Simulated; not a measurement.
**SnS2 (P6_3mc): the gap up the ladder of methods**

What gap does each level of theory give for SnS2 (P6_3mc), and in what time?

Main program and level: unnamed code; density functionals, hybrids and G0W0, plane waves, PAW.

## 1. The structure

Symmetry: P6_3mc, No. 186, hexagonal system. Conventional cell: a = 3.676 Å, b = 3.676 Å, c = 12.339 Å, α = 90.00°, β = 90.00°, γ = 120.00°. Nearest to Sn lie 6 S at 2.58 Å. Nearest to S lie 3 Sn at 2.58 Å. S has 3 Sn at 2.58 Å nearest. Farther neighbours and most contacts between anions are not listed.

As a file:

```cif
data_structure
_symmetry_space_group_name_H-M 'P 1'
_symmetry_Int_Tables_number 1
_cell_length_a 3.6758
_cell_length_b 3.6758
_cell_length_c 12.3389
_cell_angle_alpha 90.000
_cell_angle_beta 90.000
_cell_angle_gamma 120.000
_cell_volume 144.39
loop_
_atom_site_label
_atom_site_type_symbol
_atom_site_fract_x
_atom_site_fract_y
_atom_site_fract_z
_atom_site_occupancy
Sn1 Sn 0.33333 0.66667 0.62501 1
Sn2 Sn 0.66667 0.33333 0.12501 1
S3 S 0.66667 0.33333 0.74340 1
S4 S 0.33333 0.66667 0.24340 1
S5 S 0.00000 0.00000 0.00659 1
S6 S 0.00000 0.00000 0.50659 1
```

The cell and positions are those that the Materials Project relaxed with its own functionals (PBE, PBE+U or r2SCAN), kept fixed. This is not the form that SnS2 usually takes at ambient conditions.

The logs state that the PAW files were generated under PBE.

## 2. LDA on the 12×12×2 mesh

Levels along a band path and on the mesh show where this functional puts the band edges.

This step: DFT, LDA, plane waves, PAW; PAW set soft_1.

Input file input.yaml:

```yaml
crystal:
  lattice:
    - [3.6758468805, 0.0, 0.0]
    - [-1.8379234402, 3.1833767789, 0.0]
    - [0.0, 0.0, 12.33894862]
  atoms:
    - { symbol: Sn, position: [0.33333333, 0.66666667, 0.62501007] }
    - { symbol: Sn, position: [0.66666667, 0.33333333, 0.12501007] }
    - { symbol: S, position: [0.66666667, 0.33333333, 0.74340412] }
    - { symbol: S, position: [0.33333333, 0.66666667, 0.24340412] }
    - { symbol: S, position: [0.0, 0.0, 0.00658781] }
    - { symbol: S, position: [0.0, 0.0, 0.50658781] }
kpoints:
  mp_grid: { grid: [12, 12, 2] }
  band_path:
    path:
      - [[0.0, 0.0, 0.0], [0.5, 0.0, 0.0], [0.33333333, 0.33333333, 0.0], [0.0, 0.0, 0.0], [0.0, 0.0, 0.5], [0.5, 0.0, 0.5], [0.33333333, 0.33333333, 0.5], [0.0, 0.0, 0.5]]
      - [[0.5, 0.0, 0.5], [0.5, 0.0, 0.0]]
      - [[0.33333333, 0.33333333, 0.5], [0.33333333, 0.33333333, 0.0]]
    npoints: 10
hamiltonian:
  xc: lda
  pseudopotentials: { kind: paw, paw: { folder: soft_1 }, xc_functional: pbe }
scf:
  occupations: { method: fermi_dirac, width: 0.02 }
  n_extra_bands: 6
output:
  eigenvalues: true
  write_density: true
  write_potential: true
  elf: true
  volumetric_format: npy
```

Launch:

```sh
dft run input.yaml --threads 4 --pin off --max-ram 138240MiB --backend cuda --events-out ev --progress --plain --runs-dir out --devices 1 --max-vram 26GiB
```

Numbers of over 12 decimals in the logs are rounded to 6 here.

What it wrote:

```text
scf.n_extra_bands = 6 over 26 filled bands (N_el = 52.0): the run solves 32 bands
GPUs: using 1 of 1 available (devices: 1).
Engine: dft, x86_64-unknown-linux-gnu
Pseudopotentials: kind: paw
Pseudopotential: Sn, paw, valence charge 14, recommended cutoff 420 eV (normal), soft_1/Sn.paw
Pseudopotential: S, paw, valence charge 6, recommended cutoff 420 eV (normal), soft_1/S.paw
Functional definition: SPW92
  exchange = slater_x
  correlation = pw_c
device memory: the entry about to start is reckoned to put 3.1 GiB on a device that reports 46.6 GiB free (of which the cap on the GPU budget leaves the run 26.0 GiB)
GPU FFT provider: cuFFT
GPU libraries: cuBLAS 13.8.2, cuFFT 12.4.0, cuSOLVER 12.3.4
Crystal: 6 atoms, lattice volume = 144.386 Å³
Basis set: ecut = 420 eV, 2837 PW (Γ)
Bands: 32, of which v1, the nominal top of the filled ones, is band 26 counted from 1 (25 counted from 0)
Symmetry: 12 space group operations
Space group: P63mc (ITA 186), of the structure as read, at distance tolerance 5.2e-5 Å
k-points: 38 of 288
Non-local potential: Sn, projectors of the file, l = 0: 2, l = 1: 2, l = 2: 2, l = 3: 1
Non-local potential: S, projectors of the file, l = 0: 2, l = 1: 2, l = 2: 1
PAW form: soft (Blöchl's): semilocal exchange-correlation on the pseudo side does not see the compensation charge
PAW frozen core: Sn, regenerated for the run's functional, and the local potential with it (the file was generated under x = pbe(κ = 0.804, μ = 0.219515), c = pbe(β = 0.066725))
PAW frozen core: S, regenerated for the run's functional, and the local potential with it (the file was generated under x = pbe(κ = 0.804, μ = 0.219515), c = pbe(β = 0.066725))
PAW one-centre angular grid: Sn, 590 points (default); XC on 64 Gauss nodes
PAW one-centre angular grid: S, 110 points (default); XC on 64 Gauss nodes
Initial density: superposition of atomic densities (chi_scale 0.1, normalization cell, long waves kept (reshape's long-wave potential 0.10 eV rms))
Initial wavefunctions: pseudopotential atomic-orbital guess
GPU buffer pool allocated for 56250 grid points (all kernels)
GPU transforms: local potential and band sums: pruned to the plane-wave sphere, on 25×25×90
Functional: x = slater, c = lda
SCF iter   1: F=—  HF=-15240.146940 eV  |F-HF|=—  |Δ(HF+E_count)|=         —  Δρ=2.88e-2  dr2=1.63e0  ethr=3.10e-3  ⟨swp⟩=8.6  Hψ=6398  notcnv=0
preconditioner: auto → Resta (q_TF=auto, 2.301 Å⁻¹)  ε∞=3.1  [insulator: Δε(μ)=1.400 eV  Ē_g=15.509 eV  σ=0.020 eV  W_gap=1.00  n_scr=38 (ndim 8)  ℏωp=22.3 eV  f_vac=0.025  D(μ)=0.00/eV (n_scr^D=0)  ε∞_Penn≈3.1]
SCF iter   2: F=—  HF=-15239.708858 eV  |F-HF|=—  |Δ(HF+E_count)|=   4.38e-1  Δρ=1.46e-2  dr2=3.23e-1  ethr=3.10e-3  ⟨swp⟩=2.6  Hψ=1731  notcnv=0  defer=76
SCF iter   3: F=—  HF=-15239.636729 eV  |F-HF|=—  |Δ(HF+E_count)|=   7.21e-2  Δρ=3.03e-3  dr2=1.25e-2  ethr=6.21e-4  ⟨swp⟩=3.0  Hψ=1873  notcnv=0  defer=76
SCF iter   4: F=—  HF=-15239.636073 eV  |F-HF|=—  |Δ(HF+E_count)|=   6.56e-4  Δρ=1.10e-3  dr2=3.14e-3  ethr=2.41e-5  ⟨swp⟩=3.3  Hψ=2678  notcnv=0  defer=76
SCF iter   5: F=—  HF=-15239.634855 eV  |F-HF|=—  |Δ(HF+E_count)|=   1.22e-3  Δρ=3.83e-4  dr2=5.00e-4  ethr=6.03e-6  ⟨swp⟩=2.3  Hψ=2131  notcnv=0  defer=76
SCF iter   6: F=—  HF=-15239.634788 eV  |F-HF|=—  |Δ(HF+E_count)|=   6.70e-5  Δρ=2.45e-4  dr2=2.09e-4  ethr=9.62e-7  ⟨swp⟩=3.2  Hψ=2138  notcnv=0  defer=76
SCF iter   7: F=—  HF=-15239.634760 eV  |F-HF|=—  |Δ(HF+E_count)|=   2.77e-5  Δρ=1.26e-4  dr2=5.03e-5  ethr=4.03e-7  ⟨swp⟩=2.1  Hψ=1384  notcnv=0  defer=76
SCF iter   8: F=—  HF=-15239.634790 eV  |F-HF|=—  |Δ(HF+E_count)|=   2.92e-5  Δρ=2.09e-5  dr2=1.35e-6  ethr=9.68e-8  ⟨swp⟩=2.0  Hψ=1651  notcnv=0  defer=76
SCF iter   9: F=-15239.634789 eV  HF=-15239.634789 eV  |F-HF|=4.01e-8  |Δ(HF+E_count)|=   3.27e-7  Δρ=3.20e-6  dr2=5.04e-8  ethr=1.92e-10  ⟨swp⟩=10.3  Hψ=5115  notcnv=0
SCF 1 converged in 9 iterations: F = -15239.634789 eV  dr2 = 5.04e-8
[...]
device memory: the entry about to start is reckoned to put 4.7 GiB on a device that reports 46.8 GiB free (of which the cap on the GPU budget leaves the run 26.0 GiB)
NSCF: frozen V_eff on 93 k-points, pencils in batches of 32, up to order 144
SCF converged after 9 iterations
Free energy (F): -15239.634789 eV
Harris-Foulkes:  -15239.634789 eV  (|F-HF|=4.01e-8)
Internal energy: -15239.634789 eV  (E = F + TS)
E sigma→0 (E₀):  -15239.634789 eV
Fermi energy:    6.033849 eV
--- Per-component energies (eV) ---
  E_band       = -286.979615
  E_kinetic    = 760.898124
  E_local      = -3855.833756  (includes V_loc(G=0)·N_el)
  E_nonlocal   = 442.182668
  E_hartree    = 1777.530163
  E_xc         = -600.120484
  E_vxc        = -490.996348  (∫ρ·V_xc dr)
  E_paw        = -10762.741368  (= ΣΔE_a)
  E_vpaw       = -698.301045  (= ΣTr[D̂ρ^β])
  E_aug_tail   = 0.000556  (compensation charges beyond the density's cutoff)
  E_ewald      = -3003.013266
  E_core_change = 1.462573  (= ΣΔE_core)
  E_smearing   = -0.000000  (= −TS)
  E_closure    = 0.000000  (closes the sum)
  Σ components = -15239.634789   (vs F -15239.634789, Δ=0.00e0)
--- Band table (eV; the first three rows and the last of 38) ---
  k-point 0: bands = [... 22 lower, 5.1869, 5.2620, 5.2620, 5.3460, 7.1614, 8.1812, 8.9061, 8.9873, ... 2 higher]
  k-point 1: bands = [... 22 lower, 5.2272, 5.2272, 5.2272, 5.2272, 7.7694, 7.7694, 8.9459, 8.9459, ... 2 higher]
  k-point 2: bands = [... 22 lower, 4.9476, 5.2549, 5.3450, 5.3504, 7.6276, 8.3052, 9.3246, 9.3955, ... 2 higher]
  k-point 37: bands = [... 22 lower, 4.7209, 4.7209, 4.7226, 4.7226, 7.9292, 7.9292, 11.4093, 11.4093, ... 2 higher]
```

Wall time 4.4 s (1 × NVIDIA H100 80GB HBM3 (shared by 3 runs) with 4 threads of AMD EPYC 7R13 (Zen 3), shared host); peak memory 0.96 GiB; 5.5 s of CPU time.

This step gave:

```
filled bands         : 26
gap                  : 1.214 eV
valence top at       : k = (0.133, 0.133, 0.000)
conduction bottom at : M
least direct gap     : 1.438 eV
```

Over mesh and path the gap is 1.214 eV, from k = (0.133, 0.133, 0.000) to k = (0.500, 0.000, 0.000). The least direct gap found is 1.438 eV, at k = (0.500, 0.000, 0.000). On the 12×12×2 mesh alone the same run gives 1.229 eV, so that mesh misses an edge of LDA: 1.229 − 1.214 = +0.015 eV.

## 3. LDA+SOC on the 12×12×2 mesh

This run has two-component orbitals with spin-orbit coupling.

This step: DFT, LDA with spin-orbit coupling, plane waves, PAW; PAW set soft_1.

input.yaml, the sections that differ from step 2:

```yaml
kpoints:
  mp_grid: { grid: [12, 12, 2] }
  band_path:
    path:
      - [0.0, 0.0, 0.0]
      - [0.5, 0.0, 0.0]
      - [0.33333333, 0.33333333, 0.0]
      - [0.0, 0.0, 0.5]
      - [0.5, 0.0, 0.5]
      - [0.33333333, 0.33333333, 0.5]
      - [0.133333332, 0.133333332, 0.0]
    npoints: 1
hamiltonian:
  xc: lda
  pseudopotentials: { kind: paw_fr, paw: { folder: soft_1 }, xc_functional: pbe }
scf:
  occupations: { method: fermi_dirac, width: 0.02 }
  n_extra_bands: 12
magnetization:
  noncollinear: true
  spin_orbit: true
# crystal, output: as in step 2
```

What it wrote:

```text
[...]
GPUs: using 1 of 1 available (devices: 1).
[...]
non-collinear run that drives no moment, with spin-orbit: no starting moment large enough to seed its density (crystal.atoms[].spin), no starting occupations that ask for one, no magnetisation constraint and no magnetic field, so the semilocal B_xc is pinned to zero
[...]
GPU FFT provider: cuFFT
GPU libraries: cuBLAS 13.8.2, cuFFT 12.4.0, cuSOLVER 12.3.4
Crystal: 6 atoms, lattice volume = 144.386 Å³
Basis set: ecut = 420 eV, 2837 PW (Γ)
Bands: 64, of which v1, the nominal top of the filled ones, is band 52 counted from 1 (51 counted from 0)
Symmetry: 12 space group operations + 12 with time reversal
[...]
k-points: 38 of 288
Projection manifold: j_resolved (fully-relativistic pseudo-atomic orbitals)
[...]
GPU buffer pool allocated for 56250 grid points (all kernels)
[...]
site 0: m = (+0.0000, +0.0000, +0.0000) μB, |m| = 0.0000 μB  (R = 1.06 Å)
  site 1: m = (+0.0000, +0.0000, +0.0000) μB, |m| = 0.0000 μB  (R = 1.06 Å)
  site 2: m = (+0.0000, +0.0000, +0.0000) μB, |m| = 0.0000 μB  (R = 1.06 Å)
  site 3: m = (+0.0000, +0.0000, +0.0000) μB, |m| = 0.0000 μB  (R = 1.06 Å)
  site 4: m = (+0.0000, +0.0000, +0.0000) μB, |m| = 0.0000 μB  (R = 1.06 Å)
  site 5: m = (+0.0000, +0.0000, +0.0000) μB, |m| = 0.0000 μB  (R = 1.06 Å)
Free energy (F): -15243.749850 eV
[...]
Internal energy: -15243.749850 eV  (E = F + TS)
E sigma→0 (E₀):  -15243.749850 eV
Fermi energy:    6.036597 eV
[...]
--- Band table (eV; the first three rows and the last of 38) ---
  k-point 0: bands = [... 48 lower, 5.2840, 5.2840, 5.3538, 5.3538, 7.1645, 7.1645, 8.1846, 8.1846, ... 8 higher]
  k-point 1: bands = [... 48 lower, 5.2496, 5.2496, 5.2496, 5.2496, 7.7722, 7.7722, 7.7722, 7.7722, ... 8 higher]
  k-point 2: bands = [... 48 lower, 5.3259, 5.3261, 5.3702, 5.3711, 7.6299, 7.6306, 8.3054, 8.3077, ... 8 higher]
  k-point 37: bands = [... 48 lower, 4.7259, 4.7259, 4.7273, 4.7273, 7.9290, 7.9290, 7.9325, 7.9325, ... 8 higher]
[key lines of the parts left out:]
SCF converged after 9 iterations
Magnetization: |M| = 0.0000 μB,  M = (+0.0000, +0.0000, +0.0000) μB
```

Run time: 8.5 s. Hardware: 1 × NVIDIA H100 80GB HBM3 (shared by 3 runs) with 4 threads; peak memory 1.1 GiB.

Numbers from this step:

```
gap                  : 1.217 eV
valence top at       : k = (0.133, 0.133, 0.000)
conduction bottom at : M
least direct gap     : 1.437 eV
```

Over mesh and listed points the gap is 1.217 eV, from k = (0.133, 0.133, 0.000) to k = (0.500, 0.000, 0.000). The least direct gap found is 1.437 eV, at k = (0.500, 0.000, 0.000). On the 12×12×2 mesh alone the same run gives 1.228 eV, so that mesh misses an edge of LDA+SOC: 1.228 − 1.217 = +0.011 eV. LDA+SOC against LDA: 1.217 − 1.214 = +0.003 eV, with the same mesh, set of files (read in its fully relativistic form for the spin-orbit run) and cutoff, and both edges at the same k points. The spin-orbit run sees mesh and listed points alone, so its gap is an upper bound: the coupling can move an edge off these points, the more so as this crystal has no centre of inversion, and the change over the zone, its sign included where it is small, is not known.

## 4. HSE06 on the 6×6×2 mesh

HSE06 mixes in a quarter of exact exchange at short range.

This step: DFT, HSE06, plane waves, PAW; PAW set soft_1.

input.yaml, as its differences from that of step 3:

```diff
@@ -13,3 +13,3 @@
 kpoints:
-  mp_grid: { grid: [12, 12, 2] }
+  mp_grid: { grid: [6, 6, 2] }
   band_path:
@@ -25,15 +25,8 @@
 hamiltonian:
-  xc: lda
-  pseudopotentials: { kind: paw_fr, paw: { folder: soft_1 }, xc_functional: pbe }
+  xc: hse06
+  pseudopotentials: { kind: paw, paw: { folder: soft_1 } }
 scf:
-  occupations: { method: fermi_dirac, width: 0.02 }
-  n_extra_bands: 12
-magnetization:
-  noncollinear: true
-  spin_orbit: true
+  occupations: { method: fixed }
+  n_extra_bands: 6
 output:
   eigenvalues: true
-  write_density: true
-  write_potential: true
-  elf: true
-  volumetric_format: npy
```

What it wrote:

```text
[...]
GPUs: using 1 of 1 available (devices: 1).
[...]
davidson cushion auto → on  (no smearing: the cushion is to keep the highest requested band from converging to the state above it; pin scf.eigensolver.cushion to override)
[...]
GPU FFT provider: cuFFT
GPU libraries: cuBLAS 13.8.2, cuFFT 12.4.0, cuSOLVER 12.3.4
Crystal: 6 atoms, lattice volume = 144.386 Å³
Basis set: ecut = 420 eV, 2837 PW (Γ)
[...]
Fermi energy:    5.024672 eV
[...]
--- Band table (eV; the first three rows and the last of 14) ---
  k-point 0: bands = [... 22 lower, 4.8043, 4.8834, 4.8834, 4.8929, 7.9428, 8.9348, 9.6697, 9.7608, ... 2 higher]
  k-point 1: bands = [... 22 lower, 4.8468, 4.8468, 4.8468, 4.8468, 8.5047, 8.5047, 9.7142, 9.7142, ... 2 higher]
  k-point 2: bands = [... 22 lower, 3.9239, 4.8952, 4.8990, 5.0247, 8.8345, 8.9520, 10.5426, 10.8451, ... 2 higher]
  k-point 13: bands = [... 22 lower, 4.2763, 4.2763, 4.2764, 4.2764, 8.6556, 8.6556, 12.3244, 12.3244, ... 2 higher]
[key lines of the parts left out:]
Free energy (F): -15669.509097 eV
```

The job ended after 25 s (1 × NVIDIA H100 80GB HBM3 (shared by 3 runs) with 4 threads; peak memory 1.2 GiB).

This step gave:

| Property | Result |
| --- | --- |
| gap | 2.244 eV |
| valence top at | k = (0.000, 0.167, 0.000) |
| conduction bottom at | M |
| least direct gap | 2.466 eV |
| exact-exchange fraction | 0.25 |

Over mesh and listed points the gap is 2.244 eV, from k = (0.000, 0.167, 0.000) to k = (0.500, 0.000, 0.000). The least direct gap found is 2.466 eV, at k = (0.500, 0.000, 0.000). HSE06 against LDA: 2.244 − 1.214 = +1.030 eV. The runs also differ in mesh (12×12×2 and 6×6×2), and the valence top lies at another k point, so how much of this comes from the functional alone is not known.

## 5. PBE0 on the 6×6×2 mesh

PBE0 mixes in a quarter of exact exchange at all distances.

This step: DFT, PBE0, plane waves, PAW; PAW set soft_1.

input.yaml, as its differences from that of step 4:

```diff
@@ -25,3 +25,3 @@
 hamiltonian:
-  xc: hse06
+  xc: pbe0
   pseudopotentials: { kind: paw, paw: { folder: soft_1 } }
```

What it wrote:

```text
[...]
GPUs: using 1 of 1 available (devices: 1).
[...]
GPU FFT provider: cuFFT
GPU libraries: cuBLAS 13.8.2, cuFFT 12.4.0, cuSOLVER 12.3.4
Crystal: 6 atoms, lattice volume = 144.386 Å³
Basis set: ecut = 420 eV, 2837 PW (Γ)
Bands: 32, of which v1, the nominal top of the filled ones, is band 26 counted from 1 (25 counted from 0)
Symmetry: 12 space group operations
[...]
k-points: 14 of 72
[...]
Fermi energy:    4.664641 eV
[...]
--- Band table (eV; the first three rows and the last of 14) ---
  k-point 0: bands = [... 22 lower, 4.4438, 4.5188, 4.5243, 4.5243, 8.2472, 9.2705, 10.0029, 10.0943, ... 2 higher]
  k-point 1: bands = [... 22 lower, 4.4871, 4.4871, 4.4871, 4.4871, 8.8248, 8.8248, 10.0477, 10.0477, ... 2 higher]
  k-point 2: bands = [... 22 lower, 3.5424, 4.5235, 4.5317, 4.6646, 9.1763, 9.2985, 10.8838, 11.1962, ... 2 higher]
  k-point 13: bands = [... 22 lower, 3.8919, 3.8919, 3.8924, 3.8924, 9.0164, 9.0164, 12.6933, 12.6933, ... 2 higher]
[key lines of the parts left out:]
Free energy (F): -15668.785277 eV
```

Wall time 21 s (1 × NVIDIA H100 80GB HBM3 (shared by 3 runs) with 4 threads); peak memory 1.2 GiB; 33 s of CPU time.

Numbers from this step:

- gap: 2.935 eV
- valence top at: k = (0.000, 0.167, 0.000)
- conduction bottom at: M
- least direct gap: 3.164 eV
- exact-exchange fraction: 0.25

Over mesh and listed points the gap is 2.935 eV, from k = (0.000, 0.167, 0.000) to k = (0.500, 0.000, 0.000). The least direct gap found is 3.164 eV, at k = (0.500, 0.000, 0.000). PBE0 against HSE06: 2.935 − 2.244 = +0.691 eV, with the same mesh, files and cutoff, and both edges at the same k points.

## 6. G0W0@LDA, 6×6×2 mesh, 1069 empty bands, screening to 220 eV, PAW set soft_1 files

G0W0 replaces the xc potential by a self-energy built once from the orbitals of the start. Levels are corrected in the window of bands that the input names, at points of the mesh.

This step: G0W0 on LDA, plane waves, PAW; PAW set soft_1.

Input file input.yaml:

```yaml
crystal:
  lattice:
    - [3.6758468805, 0.0, 0.0]
    - [-1.8379234402, 3.1833767789, 0.0]
    - [0.0, 0.0, 12.33894862]
  atoms:
    - { symbol: Sn, position: [0.33333333, 0.66666667, 0.62501007] }
    - { symbol: Sn, position: [0.66666667, 0.33333333, 0.12501007] }
    - { symbol: S, position: [0.66666667, 0.33333333, 0.74340412] }
    - { symbol: S, position: [0.33333333, 0.66666667, 0.24340412] }
    - { symbol: S, position: [0.0, 0.0, 0.00658781] }
    - { symbol: S, position: [0.0, 0.0, 0.50658781] }
kpoints:
  mp_grid: { grid: [6, 6, 2] }
hamiltonian:
  xc: lda
  pseudopotentials: { kind: paw, paw: { folder: soft_1 }, xc_functional: pbe }
scf:
  occupations: { method: fixed }
gw:
  n_empty_bands: 1069
  ecut_chi: 220.0
  qp_bands: [v2, c2]
  qp_kpoints: band_edges
  screening: { model: contour_deformation }
```

What it wrote:

```text
GPUs: using 1 of 1 available (devices: 1).
[...]
GPU FFT provider: cuFFT
GPU libraries: cuBLAS 13.8.2, cuFFT 12.4.0, cuSOLVER 12.3.4
Crystal: 6 atoms, lattice volume = 144.386 Å³
Basis set: ecut = 420 eV, 2837 PW (Γ)
Bands: 32, of which v1, the nominal top of the filled ones, is band 26 counted from 1 (25 counted from 0)
Symmetry: 12 space group operations
[...]
k-points: 14 of 72
[...]
1    28      7.7707   -12.1779    -3.7386   -16.2544  0.7664     8.1102     8.1086  root
[...]
12    25      4.6840   -17.5584     2.0888   -14.8396  0.7162     4.0398     4.0541  root
    12    26      5.0821   -18.1017     1.9380   -15.5176  0.7234     4.4248     4.4361  root
    12    27      8.0030   -11.3323    -4.0137   -15.7305  0.7473     8.3904     8.3875  root
    12    28      8.0030   -11.3323    -4.0137   -15.7305  0.7473     8.3904     8.3875  root
[key lines of the parts left out:]
SCF converged after 9 iterations
Free energy (F): -15239.621466 eV
Fermi energy:    5.398143 eV
```

Elapsed: 76 s, on 1 × NVIDIA H100 80GB HBM3 (shared by 3 runs) with 4 threads; peak memory 4.2 GiB; 2.5 min of CPU time.

Numbers from this step:

| Quantity | Value |
| --- | --- |
| bands summed | 1095 |
| RPA ε∞ on this mesh (eigenvalues) | 5.082, 8.583, 8.583 |
| plane waves in the screening matrix | 1091 |
| G0W0 gap over the corrected points | 2.169 eV |
| k of the valence top | 0, 0.1667, 0 |
| k of the conduction bottom | 0, -0.5, 0 |
| starting gap on the mesh | 1.229 eV |
| Z at the valence top | 0.7315 |
| Z at the conduction bottom | 0.7700 |
| least direct G0W0 gap over the corrected points | 2.386 eV |

Over 13 of 14 irreducible mesh points the G0W0 gap is 2.169 eV, from k = (0.000, 0.167, 0.000) to k = (0.000, -0.500, 0.000). The LDA gap of this run on the mesh is 1.229 eV. Other states bound it: the two that bound the G0W0 gap lie 1.235 eV apart in LDA, so state for state the correction is 2.169 − 1.235 = +0.934 eV, while gap against gap it is 2.169 − 1.229 = +0.940 eV.

(Part 1 of 2 ends here.)

[Paths, hosts, dates, memory and timing lines, banners, echoed tables and standing remarks are left out of the program output.]

[Logs are printed without paths, hosts, clocks, repeated set-up lines and the standing remarks that a program may print on its own settings, such as how far it seeks lower states.]

[Runs of the session that timed out or met a known fault of the program may be left out.]

[Cells called generated may have been cut or substituted from an entry of the Crystallography Open Database or the Materials Project.]

[Hosts, paths, dates, database ids (printed as entryN), source tags and the programs' standing remarks are cut or masked in the printed files.]

[Where an RPA ε∞ is given, it is that of the G0W0 mesh and is not shown converged in it. Names of k-points follow the symmetry that the program found, which can be lower than the space group named. Band edges on a path are those of the sampled points; other points can move an edge, and change direct to indirect where valleys lie close.]

[Hybrid gaps are those of their k-mesh and are not shown converged in it.]
